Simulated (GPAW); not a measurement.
## Quasiparticle gap of MgTe (Fm-3m) in GPAW

How does a plane-wave GW calculation on MgTe (Fm-3m) run from the first input to the gap?

Method: LDA and many-body steps on it, plane waves, in GPAW 26.7.0.

## Step 1: The structure

Symmetry: Fm-3m, No. 225, cubic system. Conventional cell: a = 5.945 Å, b = 5.945 Å, c = 5.945 Å, α = 90.00°, β = 90.00°, γ = 90.00°. Nearest to Mg lie 6 Te at 2.97 Å. Nearest to Te lie 6 Mg at 2.97 Å. Farther neighbours and most contacts between anions are not listed.

The cell and positions are those that the Materials Project relaxed with its own functionals (PBE, PBE+U or r2SCAN), kept fixed. This is not the form that MgTe usually takes at ambient conditions. Spin-orbit coupling is left out unless a step names it.

## Step 2: Ground state

This step: GPAW 26.7.0; DFT, LDA, plane waves, PAW.

The ground-state density comes first.

run.py

```python
import json
import numpy as np
from gpaw.mpi import world
from ase import Atoms
from gpaw import GPAW, PW, FermiDirac

atoms = Atoms(['Mg', 'Te'],
    cell=[[0.0000000000, 2.9723952200, 2.9723952200],
      [2.9723952200, 0.0000000000, 2.9723952200],
      [2.9723952200, 2.9723952200, 0.0000000000]],
    scaled_positions=[[0.0000000000, 0.0000000000, 0.0000000000],
      [0.5000000000, 0.5000000000, 0.5000000000]],
    pbc=(True, True, True))
calc = GPAW(mode=PW(450),
    xc='LDA',
    kpts={'size': (8, 8, 8), 'gamma': True},
    occupations=FermiDirac(0.001),
    nbands=-7,
    convergence={'density': 1e-6, 'bands': -3},
    maxiter=100,
    txt='gs.txt')
atoms.calc = calc
res = {'energy': atoms.get_potential_energy()}
kpts = calc.get_ibz_k_points()
res['kpts'] = kpts
res['eigenvalues'] = [calc.get_eigenvalues(kpt=k) for k in range(len(kpts))]
res['n_electrons'] = calc.get_number_of_electrons()
calc.write('gs.gpw')

if world.rank == 0:
    with open('result.json', 'w') as f:
        json.dump(res, f, default=lambda x: x.tolist())
```

Launch:

```console
mpirun -n 4 gpaw python run.py
```

Numbers of over 12 decimals in the logs are rounded to 6 here.

The program printed:

```text
__  _  _
 | _ |_)|_||  |
 |__||  | ||/\| - 26.7.0

Input parameters:
  mode=PW(ecut=450.000000),
  convergence={'density': 1e-06, 'bands': -3},
  kpts=MonkhorstPack(size=(8, 8, 8), gamma=True),
  maxiter=100,
  nbands=-7,
  occupations=Occupations(name='fermi-dirac', width=0.001, fixmagmom=False),
  xc=XC(name='LDA')
  [... matrices ...]
Diagonalizing LCAO Hamiltonian
Converting LCAO to pw mode

                Te

       Mg

Atoms  # Å, Bohr magnetons
|   | symbol |        x |        y |        z |    initial magnetic moments |
| 0 |     Mg | 0.000000 | 0.000000 | 0.000000 | ( 0.0000,  0.0000,  0.0000) |
| 1 |     Te | 2.972395 | 2.972395 | 2.972395 | ( 0.0000,  0.0000,  0.0000) |

Unit cell  # Å
| periodic |        x |        y |        z |  lengths |    angles |
|      yes | 0.000000 | 2.972395 | 2.972395 | 4.203602 | 60.000000 |
|      yes | 2.972395 | 0.000000 | 2.972395 | 4.203602 | 60.000000 |
|      yes | 2.972395 | 2.972395 | 0.000000 | 4.203602 | 60.000000 |

Number of symmetries: 48
Symmetry operations  # r_c * U_cc + t_c -> r_c
|    | kind |            matrix            |
|  0 |  σ   |  1, 0, 0,  1, 0,-1,  1,-1, 0 |
|  1 |  C2  |  1, 0, 0,  1,-1, 0,  1, 0,-1 |
|  2 |  E   |  1, 0, 0,  0, 1, 0,  0, 0, 1 |
|  3 |  σ   |  1, 0, 0,  0, 0, 1,  0, 1, 0 |
|  4 |  C4  |  1, 0,-1,  1, 0, 0,  1,-1, 0 |
|  5 |  S6  |  1, 0,-1,  1,-1, 0,  1, 0, 0 |
|  6 |  σ   |  1, 0,-1,  0, 1,-1,  0, 0,-1 |
|  7 |  C3  |  1, 0,-1,  0, 0,-1,  0, 1,-1 |
|  8 |  S6  |  1,-1, 0,  1, 0, 0,  1, 0,-1 |
|  9 |  C4  |  1,-1, 0,  1, 0,-1,  1, 0, 0 |
| 10 |  C3  |  1,-1, 0,  0,-1, 1,  0,-1, 0 |
| 11 |  σ   |  1,-1, 0,  0,-1, 0,  0,-1, 1 |
| 12 |  σ   |  0, 1, 0,  1, 0, 0,  0, 0, 1 |
| 13 |  C4  |  0, 1, 0,  0, 1,-1, -1, 1, 0 |
| 14 |  C3  |  0, 1, 0,  0, 0, 1,  1, 0, 0 |
| 15 |  S6  |  0, 1, 0, -1, 1, 0,  0, 1,-1 |
| 16 |  C2  |  0, 1,-1,  1, 0,-1,  0, 0,-1 |
| 17 |  σ   |  0, 1,-1,  0, 1, 0, -1, 1, 0 |
| 18 |  S4  |  0, 1,-1,  0, 0,-1,  1, 0,-1 |
| 19 |  C4  |  0, 1,-1, -1, 1, 0,  0, 1, 0 |
| 20 |  C3  |  0, 0, 1,  1, 0, 0,  0, 1, 0 |
| 21 |  σ   |  0, 0, 1,  0, 1, 0,  1, 0, 0 |
| 22 |  S6  |  0, 0, 1,  0,-1, 1, -1, 0, 1 |
| 23 |  C4  |  0, 0, 1, -1, 0, 1,  0,-1, 1 |
| 24 |  S4  |  0, 0,-1,  1, 0,-1,  0, 1,-1 |
| 25 |  C3  |  0, 0,-1,  0, 1,-1,  1, 0,-1 |
| 26 |  C2  |  0, 0,-1,  0,-1, 0, -1, 0, 0 |
| 27 |  S6  |  0, 0,-1, -1, 0, 0,  0,-1, 0 |
| 28 |  S4  |  0,-1, 1,  1,-1, 0,  0,-1, 0 |
| 29 |  C4  |  0,-1, 1,  0, 0, 1, -1, 0, 1 |
| 30 |  C2  |  0,-1, 1,  0,-1, 0,  1,-1, 0 |
| 31 |  σ   |  0,-1, 1, -1, 0, 1,  0, 0, 1 |
| 32 |  C3  |  0,-1, 0,  1,-1, 0,  0,-1, 1 |
| 33 |  S6  |  0,-1, 0,  0, 0,-1, -1, 0, 0 |
| 34 |  S4  |  0,-1, 0,  0,-1, 1,  1,-1, 0 |
| 35 |  C2  |  0,-1, 0, -1, 0, 0,  0, 0,-1 |
| 36 |  C2  | -1, 1, 0,  0, 1, 0,  0, 1,-1 |
| 37 |  S6  | -1, 1, 0,  0, 1,-1,  0, 1, 0 |
| 38 |  S4  | -1, 1, 0, -1, 0, 1, -1, 0, 0 |
| 39 |  C3  | -1, 1, 0, -1, 0, 0, -1, 0, 1 |
| 40 |  S6  | -1, 0, 1,  0, 0, 1,  0,-1, 1 |
| 41 |  C2  | -1, 0, 1,  0,-1, 1,  0, 0, 1 |
| 42 |  C3  | -1, 0, 1, -1, 1, 0, -1, 0, 0 |
| 43 |  S4  | -1, 0, 1, -1, 0, 0, -1, 1, 0 |
| 44 |  C2  | -1, 0, 0,  0, 0,-1,  0,-1, 0 |
| 45 |  i   | -1, 0, 0,  0,-1, 0,  0, 0,-1 |
| 46 |  σ   | -1, 0, 0, -1, 1, 0, -1, 0, 1 |
| 47 |  C2  | -1, 0, 0, -1, 0, 1, -1, 1, 0 |

BZ-sampling:
  Number of BZ points: 512
  Number of IBZ points: 29

  Monkhorst-Pack size: [8, 8, 8]
  Monkhorst-Pack shift: [0.0625, 0.0625, 0.0625]

K-points  # in reciprocal-cell coordinates
|     |                                coordinates |     weight |
|   0 | (  0.00000000,   0.00000000,   0.00000000) | 0.00195312 |
|   1 | (  0.12500000,   0.12500000,   0.00000000) | 0.01171875 |
|   2 | (  0.12500000,   0.12500000,   0.12500000) | 0.01562500 |
|   3 | (  0.25000000,   0.12500000,   0.12500000) | 0.02343750 |
|   4 | (  0.25000000,   0.25000000,   0.00000000) | 0.01171875 |
|   5 | (  0.25000000,   0.25000000,   0.12500000) | 0.04687500 |
|   6 | (  0.25000000,   0.25000000,   0.25000000) | 0.01562500 |
|   7 | (  0.37500000,   0.25000000,  -0.37500000) | 0.04687500 |
|   8 | (  0.37500000,   0.25000000,   0.12500000) | 0.04687500 |
|   9 | (  0.37500000,   0.25000000,   0.25000000) | 0.04687500 |
| ... |                                            |            |
|  28 | (  0.50000000,   0.50000000,   0.50000000) | 0.00781250 |

Plane wave coefficients: 1158
Cutoff: 450.000000 eV

Spin-components: 1 (collinear spins)
Bands:           15
Projectors:      10
Spin-degeneracy: 2
Datatype:        complex128

  Storage: CPU
  Wave functions: 7_927_440 bytes (1_981_860 per core)
  Projectors: 11_098_416 bytes (2_774_604 per core)
  [... matrices ...]
Parallelization:
  kpt:    4
  domain: 1
  band:   1

Density:
  Valence electrons: 16.0
  Components: 1
  Grid points: [21 21 21]
  Charge: 0.0  # |e|

Potential:
  Grid points: [21 21 21]

species:
  Mg:
    name:    Magnesium
    Z:       12.0
    valence: 10
    core:    2
    charge:  0.0  # [|e|]
    compensation charges:
      type: gauss
      rc: 0.33  # [Å]
      lmax: 2
    cutoffs:
      filter: 1.86  # [Å]
      core: 0.54  # [Å]
    projectors
    | kind |    occ | energy [eV] | rcut [Å] |
    |   2s |  2.000 |     -79.291 |    1.090 |
    |   3s |  2.000 |      -4.782 |    1.090 |
    |   2p |  6.000 |     -46.725 |    1.085 |
    |   3p |  0.000 |      -1.374 |    1.085 |
    |    d |        |       0.000 |    1.037 |

    Using partial waves for Mg as LCAO basis

  Te:
    name:    Tellurium
    Z:       52.0
    valence: 6
    core:    46
    charge:  0.0  # [|e|]
    compensation charges:
      type: gauss
      rc: 0.36  # [Å]
      lmax: 2
    cutoffs:
      filter: 2.09  # [Å]
      core: 3.17  # [Å]
    projectors
    | kind |    occ | energy [eV] | rcut [Å] |
    |   5s |  2.000 |     -15.337 |    1.180 |
    |   5p |  4.000 |      -6.113 |    1.196 |
    |    s |        |      11.875 |    1.180 |
    |    p |        |      21.098 |    1.196 |
    |    d |        |       0.000 |    1.238 |

    Using partial waves for Te as LCAO basis

Reference energy: -190064.726160  # eV

eigensolver:
  PPCG
  Converge bands: -3
  niter=2

density mixing:
  MSR1-Mixer
  Pratt-step length: 0.05
  Maximum mixing coefficient: 0.75
  Old densities: 10
  SVD Regularization: 0.005
  Good broyden scale: 1.0
  Trust region scale: 1.0
  Backstep threshold: 4.0
  History deletion threshold: 6.0
  Fourier metric: weight=20.0, sigma=0.015

occupation numbers:
  Fermi-Dirac:
    width: 0.0010  # eV

poisson solver:
  ecut: 3600.000000  # eV

xc functional:
  name: None

Initialization done in: 1.198 s

convergence criteria:
- Maximum integral of absolute [dens]ity change: 1e-06 electrons / valence electron
- Maximum [total energy] change in last 3 cyles: 0.0005 eV / valence electron
- Maximum integral of absolute [eigenst]ate change: 4e-08 eV^2 / valence electron
maximum number of iterations: 100

SCF iterations
|iter     |     time |      energy | eigst |  dens |
|iter:   1|  |   -7.618837 | +0.67 |       |
|iter:   2|  |   -7.585368 | +0.09 | -1.22 |
|iter:   3|  |   -7.423253 | -1.38 | -1.26 |
|iter:   4|  |   -7.422982 | -3.03 | -1.89 |
|iter:   5|  |   -7.423076c| -4.28 | -2.37 |
|iter:   6|  |   -7.423077c| -5.80 | -3.36 |
|iter:   7|  |   -7.423077c| -6.80 | -4.09 |
|iter:   8|  |   -7.423077c| -7.55c| -4.95 |
|iter:   9|  |   -7.423077c| -8.52c| -5.56 |
|iter:  10|  |   -7.423077c| -9.35c| -6.46c|

Converged in 10 steps
SCF loop duration: 2.861 s (0.286 s/step)
Energy contributions relative to reference atoms: (reference = -190064.726160)
  [... matrices ...]
Energy contributions:
  Kinetic:           9.443604
  Coulomb:          -8.285256
  Zero:              0.095042
  External:          0.000000
  Xc:               -8.676466
  Entropy:          -0.000000
  Spinorbit:         0.000000
  ----------------------------
  Free energy:      -7.423077
  Extrapolated:     -7.423077

dipole moment: (-8.604042, -8.604042, -8.604042)  # |e|*Ang

Fermi level: 4.892
Eigenvalues  # (at kpt = [0.000, 0.000, 0.000])
| band index |      eig [eV] | occ [0-2] |
|          0 |       -70.933 |     2.000 |
|          1 |       -38.374 |     2.000 |
|          2 |       -38.374 |     2.000 |
|          3 |       -38.374 |     2.000 |
|          4 |        -6.909 |     2.000 |
|          5 |         4.553 |     2.000 |
|          6 |         4.553 |     2.000 |
|          7 |         4.553 |     2.000 |
|          8 |         6.574 |     0.000 |
|          9 |        10.614 |     0.000 |
|         10 |        10.614 |     0.000 |
|         11 |        10.614 |     0.000 |
|         12 |        12.820 |     0.000 |
|         13 |        12.820 |     0.000 |
|         14 |        12.820 |     0.000 |

Gap: 0.360 eV
Transition (v -> c):
  (s=0, k=0, n=7, [0.00, 0.00, 0.00]) -> (s=0, k=24, n=8, [0.50, 0.50, 0.00])
Direct/indirect transitions are different
Direct gap: 2.022 eV
Transition at: (s=0, k=0, n=7, [0.00, 0.00, 0.00])
# Writing to gs.gpw (mode='')
  [... matrices ...]
```

Elapsed: 6 s, on 4 MPI ranks of Arm Neoverse V1, shared host; peak memory 0.59 GiB.

This step gave:

```
total energy               : -7.423 eV
gap                        : 0.3595 eV
k of the valence top       : 0, 0, 0
k of the conduction bottom : 0.5, 0.5, 0
least direct gap           : 2.022 eV
```

The gap is indirect, with the least direct gap 1.66 eV higher.

## Step 3: Empty states on the mesh, 4×4×4 mesh, 481 bands

The sums over transitions need many empty states on a uniform mesh; this step solves for them.

run.py

```python
import json
import numpy as np
from gpaw.mpi import world
from gpaw import GPAW

calc = GPAW('gs.gpw').fixed_density(kpts={'size': (4, 4, 4), 'gamma': True},
    parallel={'domain': 1, 'band': 1},
    txt='nscf.txt')
calc.diagonalize_full_hamiltonian(nbands=481)
calc.write('full.gpw', mode='all')
res = {}
kpts = calc.get_ibz_k_points()
res['kpts'] = kpts
res['eigenvalues'] = [calc.get_eigenvalues(kpt=k) for k in range(len(kpts))]
res['n_electrons'] = calc.get_number_of_electrons()

if world.rank == 0:
    with open('result.json', 'w') as f:
        json.dump(res, f, default=lambda x: x.tolist())
```

Launch:

```console
mpirun -n 4 gpaw python run.py
```

The program printed:

```text
Diagonalizing LCAO Hamiltonian
Converting LCAO to pw mode
convergence criteria:
- Maximum integral of absolute [eigenst]ate change: 4e-08 eV^2 / valence electron
maximum number of iterations: 100

SCF iterations
|iter     |     time |      energy | eigst |  dens |
|iter:   1|  |             | +0.69 |       |
|iter:   2|  |             | +0.22 |       |
|iter:   3|  |             | -0.93 |       |
[...]
|iter:   7|  |             | -5.46 |       |
|iter:   8|  |             | -6.75 |       |
|iter:   9|  |             | -7.46c|       |
SCF steps: 9
  __  _  _
 | _ |_)|_||  |
 |__||  | ||/\| - 26.7.0

Input parameters:
  mode=PW(ecut=450.000000),
  convergence={'density': 1e-06, 'bands': -3},
  gpts=array([21, 21, 21]),
  kpts=MonkhorstPack(size=(4, 4, 4), gamma=True),
  maxiter=100,
  nbands=15,
  occupations=Occupations(name='fermi-dirac', width=0.001, fixmagmom=False),
  parallel={'domain': 1, 'band': 1},
  xc=XC(name='LDA')
Matrix size: 1139x1139
# Writing to full.gpw (mode='all')
  [... matrices ...]

timing:  # [seconds]
  Total: 4.987  # ━━━━━━━━━━━━━━━━━━━━━━━━━━━━━━━━━━━━━━━━━━━━━━━━━━━━━━━━━━━
```

Wall time 9.1 s (4 MPI ranks); peak memory 1.1 GiB; 36 s of CPU time.

This step gave:

| Property | Result |
| --- | --- |
| gap | 0.3595 eV |
| k of the valence top | 0, 0, 0 |
| k of the conduction bottom | 0.5, 0.5, 0 |
| least direct gap | 2.022 eV |
| k points computed | 8 |
| lowest point of the top converged band, above the valence top | 234.9908 eV |

On this mesh the gap is 0.360 eV.

## Step 4: Screening and self-energy, 4×4×4 mesh, 219 bands, screening to 150 eV

G0W0 replaces the xc potential by the self-energy, built once from these orbitals. Only a window of levels is corrected, while the sums run over the empty bands that the input names.

This step: G0W0 on LDA, plane waves, PAW.

run.py

```python
import json
import numpy as np
from gpaw.mpi import world
from gpaw.response.g0w0 import G0W0

gw = G0W0('full.gpw',
    filename='gw',
    kpts=[0, 5],
    bands=(6, 10),
    ecut=150,
    nbands=219,
    integrate_gamma='WS',
    ppa=True)
gw.calculate()
res = {mode: {k: v for k, v in r.items() if k != 'sigma_eskwn'}
       for mode, r in gw.all_results.items()}

if world.rank == 0:
    with open('result.json', 'w') as f:
        json.dump(res, f, default=lambda x: x.tolist())
```

Launch:

```console
mpirun -n 4 gpaw python run.py
```

The program printed:

```text
Using integrator: PointIntegrator
FrequencyGridDescriptor(from 0.000+0.000j to 0.000+27.211j eV, 2 points)
Nonperiodic BCs:  [False False False]
Using integrator: PointIntegrator
FrequencyGridDescriptor(from 0.000+0.000j to 0.000+27.211j eV, 2 points)
Nonperiodic BCs:  [False False False]
  ___  _ _ _
 |   || | | |
 | | || | | |
 |__ ||_____|
 |___|

BZ k-points: Symmetries present (total): 48

  [... matrices ...]
64 k-points: 4 x 4 x 4 Monkhorst-Pack grid + [1/8,1/8,1/8]
8 k-points in the irreducible part of the Brillouin zone
       k-points in crystal coordinates                weights
   0:     0.00000000    0.00000000    0.00000000          1/64
   1:     0.25000000    0.25000000    0.00000000          6/64
   2:     0.25000000    0.25000000    0.25000000          8/64
   3:     0.50000000    0.25000000   -0.25000000          6/64
   4:     0.50000000    0.25000000    0.25000000         12/64
   5:     0.50000000    0.50000000    0.00000000          3/64
   6:     0.50000000    0.50000000    0.25000000         24/64
   7:     0.50000000    0.50000000    0.50000000          4/64

Distributing spins, k-points and bands (1 x 2 x 4) over 4 processes
Number of blocks: 1

Quasi particle states:
k-points (IBZ indices): [0, 5]
Band range: (6, 10)
  [... matrices ...]
Computational parameters:
Plane wave cut-off: 150 eV
Number of bands: 219
Coulomb cutoff: None
Broadening: 0.1 eV

fxc modes: GW
Kernel: RPA
Using Godby-Needs plasmon-pole approximation:
  Fitting energy: i*E0, E0 = 1.000 Hartree
Summing all q:

Calculating screened Coulomb potential
No Coulomb truncation
FrequencyGridDescriptor(from 0.000+0.000j to 0.000+27.211j eV, 2 points)
Removing empty qpoint cache files...

Calculating chi0 body with:
    Ground state adapter containing:
    Number of spins: 1
    Number of kpoints: 64
    Number of irreducible kpoints: 8
    Number of completely occupied states: 8
    Number of partially occupied states: 8
    Occupied states memory: 1.130493 M / cpu

    Linear response parametrization:
    q_c: [0.0, 0.0, 0.0]
    Number of frequency points: 2
    Planewave cutoff: 150.0
    Number of bands: 219
    Number of planewaves: 229
    Broadening (eta): 1e-06
    comm.size: 4
    kncomm.size: 4
    blockcomm.size: 1

    Memory estimate of potentially large arrays:
        chi0_wGG: 1.600372 M / cpu
Integrating chi0 body.

Symmetries of q_c:
    Direct symmetries (Uq -> q): 48
    Indirect symmetries (TUq -> q): 0
In total 48 allowed symmetries.

  [... matrices ...]
8 groups of equivalent kpoints. 87.5% reduction.

Integral kind: response function
Integrating chi0 head and wings.

Symmetries of q_c:
    Direct symmetries (Uq -> q): 48
    Indirect symmetries (TUq -> q): 0
In total 48 allowed symmetries.

  [... matrices ...]
8 groups of equivalent kpoints. 87.5% reduction.

Integral kind: response function wings

Calculating chi0 body with:
    Ground state adapter containing:
    Number of spins: 1
    Number of kpoints: 64
    Number of irreducible kpoints: 8
    Number of completely occupied states: 8
    Number of partially occupied states: 8
    Occupied states memory: 1.130493 M / cpu

    Linear response parametrization:
[... the further q-points ...]

Results:
f:      Occupation numbers
eps:     KS-eigenvalues [eV]
vxc:     KS vxc [eV]
exx:     Exact exchange [eV]
sigma:   Self-energies [eV]
dsigma:  Self-energy derivatives
Z:       Renormalization factors
qp:      QP-energies [eV]

k-point 0 (0): (0.000, 0.000, 0.000)                GW
band       f     eps     vxc     exx   sigma  dsigma       Z      qp
                                                                   GW
   6   1.000   4.553 -14.306 -15.961   1.107  -0.275   0.785   4.123
   7   1.000   4.553 -14.306 -15.961   1.107  -0.275   0.785   4.123
   8   0.000   6.574 -13.272  -8.621  -3.769  -0.250   0.800   7.281
   9   0.000  10.614  -9.320  -4.623  -4.410  -0.264   0.791  10.840

k-point 1 (5): (0.500, 0.500, 0.000)                GW
band       f     eps     vxc     exx   sigma  dsigma       Z      qp
                                                                   GW
   6   1.000   2.744 -12.778 -15.104   1.590  -0.294   0.773   2.176
   7   1.000   2.744 -12.778 -15.104   1.590  -0.294   0.773   2.176
   8   0.000   4.912 -10.720  -6.993  -3.293  -0.257   0.795   5.257
   9   0.000   7.660  -8.495  -4.418  -3.911  -0.246   0.803   7.794
```

The job ended after 67 s (4 MPI ranks; peak memory 1.2 GiB).

Numbers from this step:

```
G0W0 gap on the points computed              : 1.134 eV
least direct G0W0 gap on the computed points : 3.082 eV
Z at the valence top                         : 0.7846
Z at the conduction bottom                   : 0.7954
starting gap on the mesh                     : 0.3595 eV
k of the valence top                         : 0, 0, 0
k of the conduction bottom                   : 0.5, 0.5, 0
```

The gap on the mesh goes from 0.36 eV to 1.13 eV, a correction of +0.77 eV.

Limits: finite bands, cutoff and mesh; no spin-orbit coupling; coarse k mesh. v1 is the top filled band, c1 the lowest empty one. Levels before and after the correction, in eV, zero at the valence-band top of each column:

```
           conduction bottom  valence top
Kohn-Sham               0.36         0.00
     G0W0               1.13         0.00
```

```
                       level  energy (eV)
Kohn-Sham            Γ v2-v1        0.000
Kohn-Sham               Γ c1        2.022
Kohn-Sham               Γ c2        6.061
Kohn-Sham  (0.5 0.5 0) v2-v1       -1.809
Kohn-Sham     (0.5 0.5 0) c1        0.360
Kohn-Sham     (0.5 0.5 0) c2        3.107
     G0W0            Γ v2-v1        0.000
     G0W0               Γ c1        3.158
     G0W0               Γ c2        6.717
     G0W0  (0.5 0.5 0) v2-v1       -1.947
     G0W0     (0.5 0.5 0) c1        1.134
     G0W0     (0.5 0.5 0) c2        3.670
```

## Step 5: Where the time went

Times are wall times on 4 MPI ranks of Arm Neoverse V1, shared host, good to a factor of about two.

```
                     step   time  share  memory (GiB)
             ground state    6 s    7 %          0.59
 empty states on the mesh  9.1 s   11 %           1.1
screening and self-energy   67 s   82 %           1.2
```

## Step 6: Summary of results

- LDA gap: 0.36 eV, indirect
- G0W0 gap on the mesh: 1.13 eV
- GW settings: 4×4×4 mesh, 219 bands, screening to 150 eV, Godby-Needs plasmon pole
- known limits: not at the basis limit; no spin-orbit coupling; coarse k mesh

What this shows: G0W0 moves the gap on the mesh from 0.36 eV to 1.13 eV (+0.77 eV), with Z of 0.78 and 0.80 at the edges. Only 2 of the mesh's irreducible points were corrected, so a valley elsewhere could overtake. The dearest step here is «screening and self-energy». Bands and cutoff are finite, so the gap is not at the basis limit. The miss can reach some tenths of an eV and take either sign; the mesh is an error of its own. These stock PAW sets were not made for GW; the filled d or f shell of Te lies in the frozen core, which bears on start and correction. In the G0W0 run levels were corrected at 2 k points alone, so a gap called «on the mesh» is the least over those, and an edge elsewhere would be missed. The 4×4×4 mesh is coarse for this cell, which bears on the long-range parts of exchange and screening. The many-body steps are scalar-relativistic: spin-orbit coupling is not in them.

[Paths, hosts, dates, memory and timing lines, banners, echoed tables and standing remarks are left out of the program output.]

[Logs are printed without paths, hosts, clocks, repeated set-up lines and the standing remarks that a program may print on its own settings, such as how far it seeks lower states.]

[Runs of the session that timed out or met a known fault of the program may be left out.]

[Hosts, paths, dates, database ids (printed as entryN), source tags and the programs' standing remarks are cut or masked in the printed files.]
